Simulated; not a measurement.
# The antisite S_N in Li9S3N (Pm-3m) at charge +1, part 2 of 2

Aim: the structure, spin and electronic states of S_N in Li9S3N (Pm-3m) with charge +1. The model is a cell of 104 host atoms with 1 N taken out and 1 S put in.

Plane-wave PAW DFT, PBEsol and LDA; relaxation and single points of a defect supercell at fixed charge in a uniform background.

So far: Set-up; Relaxation, PBEsol.

## Step 3: Levels and charges at this geometry

Level of this step: plane-wave PAW DFT, PBEsol; single point of a charged defect supercell on the structure relaxed with PBEsol.

The relaxed structure is kept and the sampling changed to a 2×2×2 shifted mesh. This run also reports how far each state near the gap is spread.

The sampling is now a 2×2×2 shifted mesh.

The input, qp1.point/input.yaml:

```yaml
crystal:
  checkpoint: "../qp1.relax.run"
  host: checkpoint
total_charge: 1
basis:
  ecutwfc: 420
  xc_grid: 2
hamiltonian:
  xc: pbesol
kpoints:
  mp_grid: { grid: [2, 2, 2], shift: [0.5, 0.5, 0.5] }
scf:
  occupations: { method: fermi_dirac, width: 0.01 }
  max_iter: 60
output:
  forces: true
  eigenvalues: true
  charged_corrections:
    epsilon: 4.54
    static_epsilon: 11.18
    defect_position: [0.5, 0.5, 0.5]
  eigenstates: { localisation: true }
  populations: true
  band_densities: [{ bands: [v1, v1] }, { bands: [c1, c1] }]
  write_density: true
  write_potential: true
  volumetric_format: npy
  elf: true
checkpoint:
  read: "../qp1.relax.run"
  write: "../qp1.point.run"
  compress: false
  write_wavefunctions: false
  write_every: 100000
```

The run is started by

```sh
$ dft run input.yaml --threads 4 --pin off --max-ram 7536MiB --backend cpu --events-out ev --progress --plain --runs-dir out
```

Numbers of over 12 decimals in the logs are rounded to 6 here.

The program printed:

```text
[...]
crystal.checkpoint: the structure is that of <dir>, a `relax` run, at its step 5: its result, under pbesol at a charge of 1 e; 104 atoms read, 0 with a starting moment; crystal.structure_sha256 for this input is
[...]
Crystal: 104 atoms, lattice volume = 1298.402 Å³
Basis set: ecut = 420 eV, 25413 PW (Γ), exchange–correlation on 150×150×150 points (8 copies of the dense FFT grid, shifted against one another)
Bands: 304, of which v1, the nominal top of the filled ones, is band 200 counted from 1 (199 counted from 0)
Symmetry: 1 space group operations
[...]
k-points: 4 of 8 (time reversal used)
[...]
Stability of the state it starts from, as read at its close in the unpolarized treatment: not read negative (Ritz values of 1 − χ₀K, real part plus size of imaginary part, from 1.1 to 1.6, by its mixing steps under no symmetry)
[...]
iter 1 solved again at ethr=2.77e-7 eV; its pass at ethr=3.10e-3 eV (dr2=1.11e-3 eV) is discarded
[...]
SCF iter   6: F=-39505.650338 eV  HF=-39505.650338 eV  |F-HF|=4.37e-10  |Δ(HF+E_count)|=   3.48e-9  Δρ=1.98e-7  dr2=8.16e-10  ethr=1.59e-12  ⟨swp⟩=4.0  Hψ=4556  notcnv=0
SCF 1 converged in 6 iterations: F = -39505.650338 eV  dr2 = 8.16e-10
[...]
SCF converged after 6 iterations
Free energy (F): -39505.650338 eV
[...]
Internal energy: -39505.650338 eV  (E = F + TS)
E sigma→0 (E₀):  -39505.650338 eV
Fermi energy:    5.226369 eV
[...]
--- Forces (eV/Å), atoms counted from 1 ---
  atom   1  Li    -0.00554426    -0.00241412    -0.00619157
  atom   2  Li    -0.00141350    -0.00313526    -0.00296229
  atom   3  Li     0.00775363     0.00623313     0.00648710
  [... 15 atoms left out ...]
  atom  19  Li     0.00015571    -0.00228450    -0.00816393
  [... 7 atoms left out ...]
  atom  27  Li    -0.00252256    -0.00850432    -0.00149685
  [... 16 atoms left out ...]
  atom  44  Li     0.00859405     0.00133498     0.00101026
  [... 15 atoms left out ...]
  atom  60  Li    -0.00725766    -0.00226238    -0.00292168
  [... 8 atoms left out ...]
  atom  69  Li     0.00185807     0.00733127     0.00211626
  [... 17 atoms left out ...]
  atom  87  Li     0.00150050     0.00492499     0.00753961
  [... 5 atoms left out ...]
  atom  93  Li    -0.00596898    -0.00697544    -0.00839345
  [... 7 atoms left out ...]
  atom 101  S     -0.00239074    -0.00248536    -0.00026180
  [... 2 atoms left out ...]
  atom 104  S     -0.00261617    -0.00200869     0.00224587
  max |Σ_I F_I| component: 7.18e-6 eV/Å
--- Charged-cell corrections in eV (Makov–Payne, q = +1.000 e, ε = 4.540 of the electrons, 11.180 with the ions) ---
[...]
E_corr1          = +0.412447  (monopole, q²α_M/2εL)
  F Makov-Payne    = n/a  (the rows are of the electrons' constant alone; dft place-levels tells what screens the charge)
[...]
--- Band table (eV) ---
[...]
[... further k-points left out ...]
--- Löwdin populations: 104 sites ---
  site symbol       q [e]
     0     Li      2.3599
     1     Li      2.3592
     2     Li      2.3592
  [... 15 atoms left out ...]
    18     Li      2.3592
  [... 7 atoms left out ...]
    26     Li      2.3592
  [... 16 atoms left out ...]
    43     Li      2.3592
  [... 15 atoms left out ...]
    59     Li      2.3592
  [... 8 atoms left out ...]
    68     Li      2.3592
  [... 17 atoms left out ...]
    86     Li      2.3592
  [... 5 atoms left out ...]
    92     Li      2.3592
  [... 7 atoms left out ...]
   100      S      7.0866
  [... 2 atoms left out ...]
   103      S      7.1371
  spilling = 0.015461 (of n_electrons = 400.000000)
--- Band densities, each state counted as filled ---
  window                                       electrons  max residual (eV)  cut levels
  bands: [v1, v1]                               2.000000            5.7e-10           1
  bands: [c1, c1]                               2.000000             3.0e-6           4
```

The job ended after 3.3 min (4 threads of Arm Neoverse V1, shared host; peak memory 5.2 GiB; 13 min of CPU time).

Reading the cycles: dr2 is the Hartree energy of the density residual (eV), the measure of convergence; HF is the Harris–Foulkes estimate of the energy, which meets the free energy F at convergence.

Under PBEsol at a 2×2×2 shifted mesh the largest force component on this structure is 0.01 eV/Å.

From eigenstates.tsv, first k-point; energies on the run's zero. The participation number counts the atoms that a state is spread over, of 104; bands count from 0.

```csv
spin,band,energy (eV),occupation,participation,largest share on,share
both,194,3.579,2.00,13.5,N52,0.17
both,195,3.622,2.00,18.9,N91,0.09
both,196,3.636,2.00,13.3,N39,0.20
both,197,3.636,2.00,13.3,N65,0.18
both,198,3.725,2.00,18.6,N78,0.13
both,199,3.725,2.00,18.6,N52,0.13
both,200,6.727,0.00,91.3,Li19,0.01
both,201,6.727,0.00,91.3,Li27,0.01
both,202,6.979,0.00,48.6,Li46,0.04
both,203,7.589,0.00,98.5,Li46,0.02
both,204,7.589,0.00,98.6,Li20,0.02
```

Under PBEsol at the first k-point of a 2×2×2 shifted mesh, the highest filled state is spread over 19 of 104 atoms, and the lowest empty one, 3.00 eV above it, is spread over 91 of 104 atoms.

Löwdin populations of the atoms near the centre, and their excess over far atoms of the same element, which can also hold differences between inequivalent host sites (the log counts sites from 0):

```csv
atom,distance from the centre (Å),electrons,excess
S104,0.01,7.137,0.051
Li87,2.32,2.359,0.000
Li93,2.32,2.359,0.000
Li44,2.32,2.359,0.000
Li27,2.32,2.359,0.000
Li69,2.33,2.359,0.000
Li60,2.33,2.359,0.000
Li19,2.33,2.359,0.000
```

Smooth density of the highest filled band in the ac plane at fractional y = 0.500, through the centre, with atoms of S and N within 0.45 Å of it.

Ten steps, logarithmic in the rise over the least value, from '_' (0.00 Å⁻³) to '@' (0.15 Å⁻³), each cell a mean:
```
##++--::..__________..::==**@@@@%%**==--..__________..::==**##
==--::..____________..::==++####**==--....____________..--==++
::....________________..::--======--..________________....::::
..____________..::..______..::::::..________....__________....
______________::----::____________________..::....____________
________..::::..::--::..__________________....__....__________
________..::----......____________________......::....________
....______..::::..__________________________........________..
::::::..______..________________________________________....::
++++==--..____________________________________________..::--==
%%%%**==--..________________________________________..::==++**
@@@@##++--..______________________________________..::--++##@@
%%##**==::..______________________________________..::==**%%@@
**++--::..__________________________________________..--++**##
----::..______________________________________________..--====
....__________..______________________________......____....::
__________..........________________________..::----..________
__________..::..__....__________________..::....----::________
____________......::..__________________..----::......________
______________......________........____..::--::..____________
......____________________..::------::..____....__________....
------::..______________..--==++++++==::..______________..::::
****==::..____________..::==**%%%%##++--::____________..::--++
%%##++--..__________..::==**%%@@@@%%++--::..________..::--++##
```
Columns run along a (10.9 Å), rows up along c (10.9 Å). Atoms in or near the plane, at fractional coordinates: S at (0.25, 0.25), N at (0.00, 0.00), S at (0.25, 0.75), N at (0.00, 0.50), S at (0.75, 0.25), N at (0.50, 0.00), S at (0.75, 0.75), S at (0.50, 0.50).

Smooth density of the lowest empty band in the ac plane at fractional y = 0.500, through the centre, with atoms of S and N within 0.45 Å of it.

Values in units of 1e-3 Å⁻³, 13 rows by 16 columns, each cell a mean:
```
2.0 1.0 2.7 4.3 4.5 3.2 1.3 1.6 2.1 1.0 2.6 4.3 4.5 3.2 1.3 1.5
2.1 1.5 1.4 2.4 2.7 1.5 1.4 2.2 2.4 1.6 1.3 2.3 2.7 1.5 1.4 2.0
4.4 3.4 1.6 1.7 2.3 1.2 3.0 4.8 5.1 3.7 1.5 1.9 2.1 1.4 2.9 4.2
4.7 3.6 2.0 2.2 2.5 1.7 3.5 5.6 5.8 4.2 1.9 2.4 2.3 1.9 3.1 4.5
2.8 2.0 1.1 1.8 2.2 1.2 2.1 4.2 4.6 2.7 1.2 1.8 2.1 1.1 1.7 2.7
1.4 1.0 2.6 4.4 4.8 3.8 2.1 2.1 2.6 1.8 3.3 4.7 4.7 3.2 1.2 1.2
3.0 1.4 3.3 5.3 5.9 5.1 3.6 1.9 1.4 3.2 4.7 5.8 5.6 4.0 1.7 2.5
1.3 1.0 2.2 3.8 4.2 3.2 1.8 2.5 3.1 1.7 2.7 4.1 4.1 2.7 1.2 1.1
3.4 2.4 1.0 1.5 2.0 0.9 2.5 4.6 5.0 3.1 1.1 1.5 2.0 0.8 2.0 3.2
4.8 3.8 2.3 2.3 2.5 2.0 3.6 5.6 5.8 4.3 2.1 2.6 2.2 2.3 3.3 4.7
4.0 3.0 1.3 1.6 2.2 0.9 2.6 4.3 4.5 3.2 1.2 1.7 2.1 1.0 2.5 3.8
1.6 1.2 1.7 2.9 3.1 1.9 1.2 1.6 1.8 1.2 1.6 2.8 3.2 2.0 1.2 1.5
2.5 1.2 2.8 4.5 4.7 3.4 1.4 1.9 2.5 1.1 2.8 4.5 4.7 3.4 1.4 2.0
```
Columns run along a (10.9 Å), rows up along c (10.9 Å). Atoms in or near the plane, at fractional coordinates: S at (0.25, 0.25), N at (0.00, 0.00), S at (0.25, 0.75), N at (0.00, 0.50), S at (0.75, 0.25), N at (0.50, 0.00), S at (0.75, 0.75), S at (0.50, 0.50).

Electrostatic potential energy in the ac plane at fractional y = 0.500, through the centre, with atoms of S and N within 0.45 Å of it. With pseudopotentials it is smooth inside the atoms' cores, unlike the true potential.

Ten even steps from '_' (-34 eV) to '@' (8 eV), each cell a mean:
```
__--%%@@@@@@@@@@@@@@@@@@@@@@--__..**@@@@@@@@@@@@@@@@@@@@@@##..
%%@@@@@@@@@@@@@@@@@@@@@@@@@@@@%%%%@@@@@@@@@@@@@@@@@@@@@@@@@@%%
@@@@@@@@@@@@@@@@@@@@@@@@@@@@@@@@@@@@@@@@@@@@@@@@@@@@@@@@@@@@@@
@@@@@@@@@@@@%%%%%%%%@@@@@@@@@@@@@@@@@@@@@@@@%%##%%@@@@@@@@@@@@
@@@@@@@@@@%%==....==%%@@@@@@@@@@@@@@@@@@@@##::..::**%%@@@@@@@@
@@@@@@@@@@**........**@@@@@@@@@@@@@@@@@@%%==__::__::%%@@@@@@@@
@@@@@@@@@@##..____::##@@@@@@@@@@@@@@@@@@%%++______==%%@@@@@@@@
@@@@@@@@@@%%##++++##@@@@@@@@@@@@@@@@@@@@@@%%**++**%%@@@@@@@@@@
@@@@@@@@@@@@@@@@@@@@@@@@@@@@@@@@@@@@@@@@@@@@@@@@@@@@@@@@@@@@@@
@@@@@@@@@@@@@@@@@@@@@@@@@@@@%%%%%%@@@@@@@@@@@@@@@@@@@@@@@@@@@@
==##@@@@@@@@@@@@@@@@@@@@@@##--..::++%%@@@@@@@@@@@@@@@@@@@@%%++
__..%%@@@@@@@@@@@@@@@@@@@@++__......##@@@@@@@@@@@@@@@@@@@@++__
__--%%@@@@@@@@@@@@@@@@@@@@**..____::%%@@@@@@@@@@@@@@@@@@@@##..
%%@@@@@@@@@@@@@@@@@@@@@@@@%%**==++##@@@@@@@@@@@@@@@@@@@@@@@@%%
@@@@@@@@@@@@@@@@@@@@@@@@@@@@@@@@@@@@@@@@@@@@@@@@@@@@@@@@@@@@@@
@@@@@@@@@@@@%%%%%%@@@@@@@@@@@@@@@@@@@@@@@@@@%%%%%%@@@@@@@@@@@@
@@@@@@@@@@%%==::::++%%@@@@@@@@@@@@@@@@@@@@##--..--**@@@@@@@@@@
@@@@@@@@@@**........**@@@@@@@@@@@@@@@@@@%%==__::__::%%@@@@@@@@
@@@@@@@@@@**..____::##@@@@@@@@@@@@@@@@@@%%++__..__--%%@@@@@@@@
@@@@@@@@@@%%**====##%%@@@@@@@@@@@@@@@@@@@@%%++==++##@@@@@@@@@@
@@@@@@@@@@@@@@@@@@@@@@@@@@@@@@@@@@@@@@@@@@@@@@@@@@@@@@@@@@@@@@
@@@@@@@@@@@@@@@@@@@@@@@@@@@@@@@@@@@@@@@@@@@@@@@@@@@@@@@@@@@@@@
==##@@@@@@@@@@@@@@@@@@@@@@@@##==++%%@@@@@@@@@@@@@@@@@@@@@@%%++
__..%%@@@@@@@@@@@@@@@@@@@@%%::____++@@@@@@@@@@@@@@@@@@@@@@++__
```
Columns run along a (10.9 Å; values clipped at the 3rd and 97th percentile), rows up along c (10.9 Å). Atoms in or near the plane, at fractional coordinates: S at (0.25, 0.25), N at (0.00, 0.00), S at (0.25, 0.75), N at (0.00, 0.50), S at (0.75, 0.25), N at (0.50, 0.00), S at (0.75, 0.75), S at (0.50, 0.50).

## Step 4: Single point, LDA

LDA on the same structure is run to see how far the result rests on the functional, though not on the errors that semilocal functionals share; the sampling changes too, to one point at (¼, ¼, ¼), so differences hold both changes. This run also reports how far each state near the gap is spread.

The sampling is now one point at (¼, ¼, ¼).

qp1.lda/input.yaml, as its differences from qp1.point/input.yaml of step 3:

```diff
@@ -8,5 +8,5 @@
 hamiltonian:
-  xc: pbesol
+  xc: lda
 kpoints:
-  mp_grid: { grid: [2, 2, 2], shift: [0.5, 0.5, 0.5] }
+  mp_grid: { grid: [1, 1, 1], shift: [0.25, 0.25, 0.25] }
 scf:
@@ -27,6 +27,4 @@
   volumetric_format: npy
-  elf: true
 checkpoint:
-  read: "../qp1.relax.run"
-  write: "../qp1.point.run"
+  write: "../qp1.lda.run"
   compress: false
```

The program printed:

```text
[...]
Crystal: 104 atoms, lattice volume = 1298.402 Å³
Basis set: ecut = 420 eV, 25413 PW (Γ), exchange–correlation on 150×150×150 points (8 copies of the dense FFT grid, shifted against one another)
Bands: 304, of which v1, the nominal top of the filled ones, is band 200 counted from 1 (199 counted from 0)
Symmetry: 1 space group operations
[...]
k-points: 1
[...]
SCF iter   1: F=—  HF=-38998.900985 eV  |F-HF|=—  |Δ(HF+E_count)|=         —  Δρ=5.84e-3  dr2=3.52e-1  ethr=1.77e-3  ⟨swp⟩=6.0  Hψ=1290  notcnv=0  defer=71
[...]
SCF iter   7: F=-38998.486543 eV  HF=-38998.486543 eV  |F-HF|=2.25e-8  |Δ(HF+E_count)|=   1.53e-7  Δρ=1.72e-6  dr2=4.22e-8  ethr=2.50e-11  ⟨swp⟩=22.0  Hψ=2693  notcnv=0
SCF 1 converged in 7 iterations: F = -38998.486543 eV  dr2 = 4.22e-8
[...]
SCF converged after 7 iterations
Free energy (F): -38998.486543 eV
[...]
max |Σ_I F_I| component: 1.72e-6 eV/Å
[...]
E_corr1          = +0.412447  (monopole, q²α_M/2εL)
[...]
--- Band table (eV) ---
[...]
--- Löwdin populations: 104 sites ---
  site symbol       q [e]
     0     Li      2.3600
     1     Li      2.3586
     2     Li      2.3587
[...]
18     Li      2.3598
[...]
26     Li      2.3598
[...]
43     Li      2.3598
[...]
59     Li      2.3598
[...]
68     Li      2.3598
  [... 17 atoms left out ...]
    86     Li      2.3598
  [... 5 atoms left out ...]
    92     Li      2.3587
  [... 7 atoms left out ...]
   100      S      7.0799
  [... 2 atoms left out ...]
   103      S      7.1302
  spilling = 0.015939 (of n_electrons = 400.000000)
--- Band densities, each state counted as filled ---
  window                                       electrons  max residual (eV)  cut levels
  bands: [v1, v1]                               2.000000             2.8e-9           1
  bands: [c1, c1]                               2.000000             1.4e-4           1
[key lines of the parts left out:]
Fermi energy:    5.040722 eV
```

It took 42 s on 4 threads; peak memory 2 GiB; 2.7 min of CPU time.

Under LDA at one point at (¼, ¼, ¼) the largest force component on this structure is 0.03 eV/Å.

Under LDA at one point at (¼, ¼, ¼), the highest filled state is spread over 19 of 104 atoms, and the lowest empty one, 3.00 eV above it, is spread over 91 of 104 atoms.

Smooth density of the highest filled band in the ac plane at fractional y = 0.500, through the centre, with atoms of S and N within 0.45 Å of it.

Values in Å⁻³, 13 rows by 16 columns, each cell a mean:
```
0.03 0.01 0.00 0.00 0.00 0.00 0.01 0.03 0.09 0.02 0.00 0.00 0.00 0.00 0.00 0.02
0.00 0.00 0.00 0.00 0.00 0.00 0.00 0.01 0.01 0.00 0.00 0.00 0.00 0.00 0.00 0.00
0.00 0.00 0.00 0.00 0.00 0.00 0.00 0.00 0.00 0.00 0.00 0.01 0.00 0.00 0.00 0.00
0.00 0.00 0.00 0.00 0.00 0.00 0.00 0.00 0.00 0.00 0.00 0.00 0.01 0.00 0.00 0.00
0.00 0.00 0.00 0.00 0.00 0.00 0.00 0.00 0.00 0.00 0.00 0.00 0.00 0.00 0.00 0.00
0.03 0.01 0.00 0.00 0.00 0.00 0.00 0.00 0.00 0.00 0.00 0.00 0.00 0.00 0.01 0.05
0.11 0.03 0.00 0.00 0.00 0.00 0.00 0.00 0.00 0.00 0.00 0.00 0.00 0.00 0.01 0.08
0.03 0.01 0.00 0.00 0.00 0.00 0.00 0.00 0.00 0.00 0.00 0.00 0.00 0.00 0.00 0.01
0.00 0.00 0.00 0.00 0.00 0.00 0.00 0.00 0.00 0.00 0.00 0.00 0.00 0.00 0.00 0.00
0.00 0.00 0.00 0.01 0.00 0.00 0.00 0.00 0.00 0.00 0.00 0.00 0.00 0.00 0.00 0.00
0.00 0.00 0.00 0.00 0.01 0.00 0.00 0.00 0.00 0.00 0.00 0.00 0.00 0.00 0.00 0.00
0.00 0.00 0.00 0.00 0.00 0.00 0.00 0.02 0.01 0.00 0.00 0.00 0.00 0.00 0.00 0.00
0.04 0.01 0.00 0.00 0.00 0.00 0.01 0.09 0.07 0.01 0.00 0.00 0.00 0.00 0.00 0.03
```
Columns run along a (10.9 Å), rows up along c (10.9 Å). Atoms in or near the plane, at fractional coordinates: S at (0.25, 0.25), N at (0.00, 0.00), S at (0.25, 0.75), N at (0.00, 0.50), S at (0.75, 0.25), N at (0.50, 0.00), S at (0.75, 0.75), S at (0.50, 0.50).

From the caveats of place-levels on the PBEsol run of this state at a 2×2×2 shifted mesh, each cut to its opening words:

- charge +1: it parts from the run at its places by a charge that spreads by about 4.3 Å along one vector (1.9 Å or more is wide), by its potential at epsilon 4.54, taken [...]
- charge +1: its displacements don't fall off away from the defect: farther atoms stand 0.024 Å off the host's places

## Step 5: Outcome

* charge: +1
* total moment: none, the run has no spin polarisation
* energy gained in the first finished relaxation of this state as set up: 3.11 eV, from the randomly displaced start
* largest displacement from the ideal sites (PBEsol): 0.28 Å
* neighbours of S104 (PBEsol): Li 2.32, Li 2.33, Li 2.33, Li 2.33, Li 2.33, Li 2.33, Li 2.33, Li 2.33 Å
* move of S104 off its site: 0.00 Å
* highest filled state at the first k-point (PBEsol, 2×2×2 shifted mesh): spread over 19 of 104 atoms
* lowest empty state at the first k-point (PBEsol, 2×2×2 shifted mesh): 3.00 eV above it, spread over 91 of 104 atoms
* highest filled state at the first k-point (LDA, one point at (¼, ¼, ¼)): spread over 19 of 104 atoms
* lowest empty state at the first k-point (LDA, one point at (¼, ¼, ¼)): 3.00 eV above it, spread over 91 of 104 atoms

In words: At charge +1 the cell relaxes by 3.11 eV from its start (a figure that depends in part on that start) in its first finished relaxation; after the last one (PBEsol) atoms stand up to 0.28 Å from the ideal sites; at the first k-point (PBEsol, 2×2×2 shifted mesh) the highest filled state is spread over 19 of 104 atoms and the lowest empty one lies 3.00 eV above it. place-levels (PBEsol) holds charge +1 at 0 μB, and puts (+1/0) at 2.44 eV (with band filling) above the valence top, with a gap of 2.37 eV. The energy fell by 3.106 eV from the randomly displaced start; against the sites as typed, Li3 ends farthest off, by 0.28 Å, once the mean shift is taken out. Against a neutral run at the same places, place-levels reads the difference in charge as wide (4.29 Å where it is widest against the cell, wide from 1.89 Å); the carrier so read can be that of either run. Limits (PBEsol results): PBEsol makes the gap too small and tends to spread out bound carriers.

[Logs are printed without paths, hosts, clocks, repeated set-up lines and the standing remarks that a program may print on its own settings, such as how far it seeks lower states.]

[Hosts, paths, dates, database ids (printed as entryN), source tags and the programs' standing remarks are cut or masked in the printed files.]

[A defect's name tells the site on which it was built; relaxed atoms can leave that site.]

[For some hosts the program warned that the k-mesh of the response run may be too coarse for force constants and the static dielectric constant; such warnings are not shown here.]
